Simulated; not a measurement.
# H_i (antibonding, by P) (+1) in a 54-atom cell of BP (F-43m), part 2 of 2

Aim: the structure, spin and electronic states of H_i (antibonding, by P) in BP (F-43m) with charge +1. The model is a cell of 54 host atoms with 1 H put in.

Plane-wave PAW DFT, r2SCAN; relaxation and single points of a defect supercell at fixed charge in a uniform background.

So far: The starting structure; Relaxing the atoms, r2SCAN.

## Step 3: Levels and charges at this geometry

Level of this step: plane-wave PAW DFT, r2SCAN; single point of a charged defect supercell on the structure relaxed with r2SCAN; PAW set soft_1.

This run also reports how far each state near the gap is spread, and the spin density at the nuclei.

File qp1_M2.point/input.yaml:

```yaml
crystal:
  checkpoint: "../qp1_M2.relax.run"
  host: checkpoint
total_charge: 1
basis:
  ecutwfc: 500
  xc_grid: 2
hamiltonian:
  xc: r2scan
  pseudopotentials: { kind: paw, paw: { folder: soft_1 } }
kpoints:
  mp_grid: { grid: [2, 2, 2], shift: [0.5, 0.5, 0.5] }
magnetization:
  spin_polarized: true
  initial_magnetization: 2
  spin_locking: { lock_magnetization: hard }
scf:
  occupations: { method: fixed }
  max_iter: 80
output:
  forces: true
  eigenvalues: true
  charged_corrections:
    epsilon: 9.31
    static_epsilon: 9.42
    defect_position: [0.189277, 0.522611, 0.522611]
  eigenstates: { localisation: true }
  populations: true
  efg: {}
checkpoint:
  read: "../qp1_M2.relax.run"
  write: "../qp1_M2.point.run"
  compress: false
  write_wavefunctions: false
  write_every: 100000
```

Command:

```
> dft run input.yaml --threads 4 --pin off --max-ram 7536MiB --backend cpu --events-out ev --progress --plain --runs-dir out
```

Numbers of over 12 decimals in the logs are rounded to 6 here.

The log of the run:

```text
[...]
crystal.checkpoint: the structure is that of <dir>, a `relax` run, at its step 12: its result, under r2scan at a charge of 1 e; 55 atoms read, 0 with a starting moment; crystal.structure_sha256 for this input is
[...]
Crystal: 55 atoms, lattice volume = 688.559 Å³
Basis set: ecut = 500 eV, 17477 PW (Γ), exchange–correlation on 150×150×150 points (8 copies of the dense FFT grid, shifted against one another)
Bands: 164, of which v1, the nominal top of the filled ones, is band 108 counted from 1 (107 counted from 0)
Symmetry: 1 space group operations
[...]
k-points: 4 of 8 (time reversal used)
[...]
Stability of the state it starts from, as read at its close in the collinear treatment: not read, because the mixer in use, unlike msr1, does not test its closes by its own steps (another_mixer); its run was given moments
Starting moments: Σ|m| = 2 μB on 55 of 55 sites; this step starts from the density that it was given
[...]
SCF iter   1: F=—  HF=-24768.920491 eV  |F-HF|=—  |Δ(HF+E_count)|=         —  Δρ=6.49e-7 (↑6.30e-7 ↓6.49e-7)  dr2=6.80e-9  dr2_τ=5.46e-11  dr2_m=3.41e-11  M=2.000 μB ∫|m|=2.137 μB  β_m=1.20  ethr=9.97e-12  ⟨swp⟩=4.0  Hψ=3091  notcnv=0
[...]
SCF iter   2: F=-24768.920491 eV  HF=-24768.920491 eV  |F-HF|=4.98e-9  |Δ(HF+E_count)|=   4.31e-9  Δρ=4.85e-7 (↑4.82e-7 ↓4.85e-7)  dr2=3.81e-9  dr2_τ=3.07e-11  dr2_m=3.96e-12  M=2.000 μB ∫|m|=2.137 μB  ethr=3.15e-12  ⟨swp⟩=2.5  Hψ=2210  notcnv=0
SCF 1 converged in 2 iterations: F = -24768.920491 eV  dr2 = 3.81e-9
[...]
this state was not tested for a lower state beside it, because the mixer in use, unlike msr1, does not test its closes by its own steps (another_mixer; see scf.mixing.algorithm and scf.lower_state_search)
SCF converged after 2 iterations
Magnetization: 2.0000 μB (109.0000 up, 107.0000 down)
Absolute magnetization: 2.1387 μB (∫|ρ↑−ρ↓|, with the PAW one-centre terms)
[...]
Per-site moments (μB) at R_I (Å): [(0.013819, 0.830903), (0.010315, 0.829113), (0.014343, 0.831379), [... 52 left out ...]
Free energy (F): -24768.920491 eV
[...]
Internal energy: -24768.920491 eV  (E = F + TS)
E sigma→0 (E₀):  -24768.920491 eV
Fermi energy:    7.890652 (↑ 7.845037, ↓ 7.890652) eV
[...]
--- Forces (eV/Å), atoms counted from 1 ---
  atom   1  B     -0.00071992     0.00012808     0.00148364
  atom   2  P      0.00189201     0.00175224    -0.00115649
  [... 1 atom left out ...]
  atom   4  P     -0.00221066     0.00247722    -0.00238586
  [... 3 atoms left out ...]
  atom   8  P     -0.00003284    -0.00039756     0.00047007
  [... 1 atom left out ...]
  atom  10  P      0.00040809    -0.00348105    -0.00220145
  atom  11  B      0.00097370     0.00023575    -0.00076072
  [... 3 atoms left out ...]
  atom  15  B      0.00049675     0.00039216     0.00135646
  [... 1 atom left out ...]
  atom  17  B      0.00029753    -0.00167499     0.00103765
  [... 11 atoms left out ...]
  atom  29  B     -0.00075276     0.00103938     0.00034379
  [... 3 atoms left out ...]
  atom  33  B     -0.00030335    -0.00042015     0.00108619
  [... 12 atoms left out ...]
  atom  46  P      0.00151108     0.00040798     0.00052437
  [... 8 atoms left out ...]
  atom  55  H     -0.00145709    -0.00239735    -0.00216727
  max |Σ_I F_I| component: 4.31e-3 eV/Å
--- PAW observables at the nuclei: V_zz in 10²¹ V/m², potentials from the cell's mean, atoms counted from 1 ---
  [... 6 lines on atoms farther from the defect left out ...]
  atom   4  P  V_zz =    +0.579819   η = 0.8706   by run symmetry: allowed
            electrostatic potential = -1493.620579 V   contact ρ = 16085.528587 e/Å³   contact ρ_s (e/Å³): all electrons +0.339825, valence +0.341219
  [... 6 lines on atoms farther from the defect left out ...]
  atom   8  P  V_zz =    -0.532089   η = 0.8693   by run symmetry: allowed
[...]
atom  10  P  V_zz =    +0.940748   η = 0.4203   by run symmetry: allowed
[...]
atom  11  B  V_zz =    -0.131603   η = 0.8176   by run symmetry: allowed
[...]
atom  15  B  V_zz =    -0.128130   η = 0.7865   by run symmetry: allowed
[...]
atom  17  B  V_zz =    +0.199918   η = 0.6322   by run symmetry: allowed
[...]
atom  29  B  V_zz =    +0.149735   η = 0.5114   by run symmetry: allowed
[...]
atom  33  B  V_zz =    +0.137031   η = 0.4551   by run symmetry: allowed
[...]
atom  46  P  V_zz =    +0.843088   η = 0.3302   by run symmetry: allowed
[...]
atom  55  H  V_zz =    +0.206933   η = 0.0519   by run symmetry: allowed
[...]
--- Charged-cell corrections in eV (Makov–Payne, q = +1.000 e, ε = 9.310 of the electrons, 9.420 with the ions) ---
[...]
E_corr1          = +0.252948  (monopole, q²α_M/2εL)
  F Makov-Payne    = n/a  (the rows are of the electrons' constant alone; dft place-levels tells what screens the charge)
[...]
--- Band table (eV; the first three rows and the last of 8) ---
[...]
[... further k-points left out ...]
--- Löwdin populations: 55 sites ---
  site symbol       q [e]    m [muB]
     0      B      3.5480     0.0226
     1      P      4.3518     0.0166
  [... 1 atom left out ...]
     3      P      4.3632     0.0043
  [... 3 atoms left out ...]
     7      P      4.3632     0.0045
  [... 1 atom left out ...]
     9      P      4.3729    -0.0153
    10      B      3.5435     0.0398
  [... 3 atoms left out ...]
    14      B      3.5435     0.0394
  [... 1 atom left out ...]
    16      B      3.5383     0.0637
  [... 11 atoms left out ...]
    28      B      3.5391     0.0613
  [... 3 atoms left out ...]
    32      B      3.5392     0.0607
  [... 12 atoms left out ...]
    45      P      4.3637     0.0035
  [... 8 atoms left out ...]
    54      H      0.9722     0.5105
  spilling = 0.007849 (of n_electrons = 216.000000)
```

Wall time 24 s (4 threads of Intel Xeon 6975P-C (Granite Rapids), shared host); peak memory 3.3 GiB; 93 s of CPU time.

States next to the filling edge at the first k-point, on the run's own zero (eigenstates.tsv). The participation number counts the atoms that a state is spread over, of 55; bands count from 0.

```
spin  band  energy (eV)  occupation  participation  largest share on  share
down   101        6.673        1.00           53.8               P14   0.02
down   102        6.679        1.00           53.8               P36   0.02
down   103        6.981        1.00           54.3               B31   0.02
down   104        7.028        1.00           54.3               B53   0.02
down   105        7.066        1.00           54.2               B35   0.02
down   106        7.891        1.00           54.2               B31   0.02
down   107        7.946        0.00           54.2               B53   0.02
down   108        8.642        0.00            9.7               H55   0.29
down   109        9.995        0.00           54.2               P38   0.02
down   110        9.996        0.00           54.2               P38   0.02
down   111       10.113        0.00           51.8               P38   0.03
  up   103        6.918        1.00           54.3               B31   0.02
  up   104        6.937        1.00           54.3               B53   0.02
  up   105        7.022        1.00           54.3               B35   0.03
  up   106        7.344        1.00           10.2               H55   0.27
  up   107        7.820        1.00           54.2               B37   0.02
  up   108        7.845        1.00           54.2               B53   0.02
  up   109        9.956        0.00           54.3               P38   0.02
  up   110        9.964        0.00           54.3               P38   0.02
  up   111       10.064        0.00           52.1               P38   0.03
  up   112       10.258        0.00           52.4               B45   0.02
  up   113       10.262        0.00           52.3                P8   0.02
```

Under r2SCAN at the first k-point of a 2×2×2 shifted mesh, the highest filled state is spin down, spread over 54 of 55 atoms, and the lowest empty one, 0.05 eV above it, is spin down, spread over 54 of 55 atoms.

Valence electrons by atom (Löwdin), nearest atoms first, with the excess over far atoms of the same element, which can also hold differences between inequivalent host sites (the log counts sites from 0):

```csv
atom,distance from the centre (Å),electrons,excess
H55,0.37,0.972,-
P10,1.46,4.373,0.020
B17,2.10,3.538,-0.010
B33,2.10,3.539,-0.009
B29,2.10,3.539,-0.009
P46,2.26,4.364,0.011
P8,2.27,4.363,0.010
P4,2.27,4.363,0.010
```

The largest moments in the atoms' spheres: H55 0.37, B35 0.07, B53 0.04, B23 0.04, B31 0.04, B17 0.04 μB.

Contact couplings A = (2/3) μ0 ge μB gN μN ρs / (2S h), for each element's most abundant magnetic isotope:

| atom | isotope | distance from the centre (Å) | contact spin density (e/Å³) | A (MHz) |
| --- | --- | --- | --- | --- |
| H55 | 1H | 0.37 | 1.47 | 486.2 |
| P10 | 31P | 1.46 | 0.489 | 65.6 |
| P46 | 31P | 2.26 | 0.346 | 46.4 |
| P4 | 31P | 2.27 | 0.340 | 45.6 |
| P8 | 31P | 2.27 | 0.338 | 45.4 |
| B35 | 11B | 3.51 | 0.329 | 34.9 |
| B17 | 11B | 2.10 | 0.204 | 21.7 |
| B29 | 11B | 2.10 | 0.196 | 20.8 |
| B33 | 11B | 2.10 | 0.193 | 20.6 |
| B53 | 11B | 4.27 | 0.154 | 16.4 |

From the caveats of place-levels on the r2SCAN run of this state at a 2×2×2 shifted mesh, each cut to its opening words:

- charge +1 (2 μB): it parts from the run at its places by a charge that spreads by about 3.9 Å along one vector (1.4 Å or more is wide), by its potential at epsilon 9.31, taken [...]
- charge +1 (2 μB): its moments are held at its close (magnetization.spin_locking), by a field of 0.094 eV a Bohr magneton, and its energy and levels are of the state that this [...]
- charge +1 (2 μB): filled levels lie above empty ones at the fixed electron count
- charge +1 (2 μB): flagged: stability check not made

## Step 4: Summary of results

```json
{
  "charge": "+1",
  "total moment": "2.00 μB, locked in the input",
  "energy over the lowest state of this charge, uncorrected": "1.96 eV",
  "energy gained in the first finished relaxation of this state as set up": "1.44 eV, from the start as set up",
  "largest displacement from the places given at the start": "0.37 Å",
  "neighbours of H55": "P 1.83, P 2.08, P 2.10, P 2.10, B 2.26, B 2.27, B 2.27 Å",
  "highest filled state at the first k-point": "spin down, spread over 54 of 55 atoms",
  "lowest empty state at the first k-point": "0.05 eV above it, spin down, spread over 54 of 55 atoms",
  "largest moment in an atom's sphere": "0.37 μB on H55"
}
```

In words: At charge +1 the cell relaxes by 1.44 eV from its start (a figure that depends in part on that start) in its first finished relaxation; after the last one (r2SCAN) atoms stand up to 0.37 Å from the places given at the start; at the first k-point the highest filled state is spread over 54 of 55 atoms and the lowest empty one lies 0.05 eV above it. place-levels (r2SCAN) holds charge +1 at 0 μB (lowest) and 2 μB (1.84 eV over the lowest), and puts (+1/0) at 1.29 eV (no change of the lowest state) above the valence top, with a gap of 1.53 eV. Another run of this charge, with another spin or start, lies 1.96 eV lower under r2SCAN at a 2×2×2 shifted mesh, so this is not the ground state. The energy fell by 1.439 eV from the randomly displaced start; against the sites as typed, H55 ends farthest off, by 0.37 Å, once the mean shift is taken out. Keep in mind: r2SCAN makes the gap too small and tends to spread out bound carriers.

[Logs are printed without paths, hosts, clocks, repeated set-up lines and the standing remarks that a program may print on its own settings, such as how far it seeks lower states.]

[Hosts, paths, dates, database ids (printed as entryN), source tags and the programs' standing remarks are cut or masked in the printed files.]

[A defect's name tells the site on which it was built; relaxed atoms can leave that site.]

[For some hosts the program warned that the k-mesh of the response run may be too coarse for force constants and the static dielectric constant; such warnings are not shown here.]
